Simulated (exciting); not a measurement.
Consider Na2S, space group Fm-3m.

```xyz
3
Lattice="0.0000 3.2735 3.2735 3.2735 0.0000 3.2735 3.2735 3.2735 0.0000" Properties=species:S:1:pos:R:3 pbc="T T T"
S     0.0000    0.0000    0.0000
Na    4.9102    4.9102    4.9102
Na    1.6367    1.6367    1.6367
```

Absorber: atom 2, with 4 S at 2.83 Å (tetrahedral, site symmetry -43m). Method: exciting, all-electron LAPW+lo, PBEsol, exchange and screened direct term (singlet BSE), 4×4×4 shifted k points, 26 conduction bands, |G+q| up to 3 bohr⁻¹, full RPA screening with nempty = 51, Lorentzian half width 0.45 eV.

The database entry behind the starting cell differs from later determinations by our own check (about 0.15 % long), so it need not match the best structure at ambient conditions.

Question: Predict the Na K near-edge structure at this level.

Bound core exciton? Undecided on this mesh: the first bright state (over 5 % of the brightest) lies at -0.07 eV from the Kohn–Sham onset and at -0.45 eV from the lowest bare transition of its own mesh; weaker or dark states reach down to -0.71 eV. Maxima (height): 0.5 eV (0.88), 2.8 eV (1.00), 5.6 eV (0.47), 8.8 eV (0.39), 11.8 eV (0.51) and 15.7 eV (0.36).

Energy from the Kohn–Sham onset, core level to the lowest empty state found on the meshes used; Im ε in relative units:

| E (eV) | Im ε |
| --- | --- |
| -3.5 | 0.03 |
| -3.0 | 0.03 |
| -2.5 | 0.04 |
| -2.0 | 0.05 |
| -1.5 | 0.07 |
| -1.0 | 0.11 |
| -0.5 | 0.21 |
| 0.0 | 0.50 |
| 0.5 | 0.88 |
| 1.0 | 0.59 |
| 1.5 | 0.52 |
| 2.0 | 0.59 |
| 2.5 | 0.88 |
| 3.0 | 0.96 |
| 3.5 | 0.77 |
| 4.0 | 0.57 |
| 4.5 | 0.47 |
| 5.0 | 0.44 |
| 5.5 | 0.47 |
| 6.0 | 0.44 |
| 6.5 | 0.37 |
| 7.0 | 0.34 |
| 7.5 | 0.35 |
| 8.0 | 0.36 |
| 8.5 | 0.38 |
| 9.0 | 0.38 |
| 9.5 | 0.37 |
| 10.0 | 0.39 |
| 10.5 | 0.41 |
| 11.0 | 0.45 |
| 11.5 | 0.49 |
| 12.0 | 0.49 |
| 12.5 | 0.45 |
| 13.0 | 0.44 |
| 13.5 | 0.39 |
| 14.0 | 0.37 |
| 14.5 | 0.37 |
| 15.0 | 0.35 |
| 15.5 | 0.36 |
| 16.0 | 0.35 |
| 16.5 | 0.34 |
| 17.0 | 0.33 |
| 17.5 | 0.32 |
| 18.0 | 0.31 |
| 18.5 | 0.31 |
| 19.0 | 0.28 |
| 19.5 | 0.27 |
| 20.0 | 0.25 |

With 64 k points the binding energies are rough, and fine structure above the first lines is partly noise of the mesh. Exchange and the short-range direct term aren't converged in the kernel cutoff. The zero comes from the unshifted 4×4×4 ground-state mesh; it is exact only where the band minimum lies on that mesh. The structure is a published determination, not relaxed.

Measured cost of this study's runs, whether or not they are used above (exciting, PBEsol, LAPW, Na2S, 3 atoms, k-mesh 4×4×4), all on 2 MPI ranks of Intel Xeon at 2.70GHz, shared host:

| run | empty bands | runs | wall time |
| --- | --- | --- | --- |
| SCF | – | 2 | 30 to 38 s each |
| core-level BSE | 26 | 1 | 31 min |

Each time is that of one step. Some steps read the files of earlier runs, which need not all be listed here.

[Banner, clock and machine lines of the logs are left out without a mark of their own.]

[Logs are printed without paths, hosts, clocks, repeated set-up lines and the standing remarks that a program may print on its own settings, such as how far it seeks lower states.]

[Hosts, paths, dates, database ids (printed as entryN), source tags and the programs' standing remarks are cut or masked in the printed files.]
